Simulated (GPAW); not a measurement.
# SiC (F-43m): refractive index against wavelength

The refractive index of SiC (F-43m) below the direct gap (4.54 eV on the mesh) is read from one computed spectrum, n = √(Re ε).

It takes space group F-43m (No. 216, cubic). The conventional cell has a = 4.358 Å, b = 4.358 Å, c = 4.358 Å, α = 90.00°, β = 90.00°, γ = 90.00°. Si on site a has 4 C at 1.89 Å as nearest neighbours. Around C on site c lie 4 Si at 1.89 Å.

Method: GPAW 26.7.0, PBE, RPA, k-mesh 14×14×14, local fields up to 50 eV, Lorentzian half width 0.12 eV.

Launch of the response step: `OMP_NUM_THREADS=1 python df.py`. The run took 27 s, its band step included, on 1 thread of Arm Neoverse V2, on a shared host.

```
wavelength (nm)  photon energy E (eV)       n
           1064                 1.165  2.6212
            850                 1.459  2.6381
            700                 1.771  2.6610
            633                 1.959  2.6775
            532                 2.331  2.7171
            450                 2.755       ?
            405                 3.061  2.8288
```

In the single-oscillator model n² − 1 = E₀E_d/(E₀² − E²), so 1/(n² − 1) = E₀/E_d − E²/(E₀E_d) is linear in E².

Working, on the rows shown:

| x = E² (eV²) | y = 1/(n² − 1) |
| --- | --- |
| 1.35784 | 0.170338 |
| 2.12762 | 0.167797 |
| 3.13716 | 0.164449 |
| 3.83641 | 0.162101 |
| 5.43137 | 0.156675 |
| 9.37179 | 0.142814 |

Means: x̄ = 4.2104, ȳ = 0.1607. Σ(x − x̄)(y − ȳ) = -0.1441, Σ(x − x̄)² = 41.9. Slope = -0.1441 / 41.9 = -0.003438; intercept = ȳ − slope · x̄ = 0.17517. Turned back into n, the line misses the rows shown by at most 0.0013.

Problem. Predict the last column of the withheld row from the fit.

Solution. At x = 7.5912 the line gives y = 0.14907, that is 2.7764. The run gave 2.7755, so the interpolation is off by 0.00086, 0.4 % of the range in the table.

Refitted with all rows, the slope is -0.003432 and the intercept 0.17516. These give E₀ = √(intercept/−slope) = 7.14 eV and E_d = E₀/intercept = 40.8 eV; E₀ is 1.6 times the direct gap. The electronic limit at long wavelengths, without lattice vibrations, is n = √(1 + 1/intercept) = 2.590. Excitons are left out; PBE gaps are as a rule too small. The values come from a sum over the points of one k-mesh and carry its error, which grows as the direct gap shrinks. The local-field cutoff holds few shells of reciprocal vectors for this small cell, so ε∞ can read a few per cent high.

[Logs are printed without paths, hosts, clocks, repeated set-up lines and the standing remarks that a program may print on its own settings, such as how far it seeks lower states.]
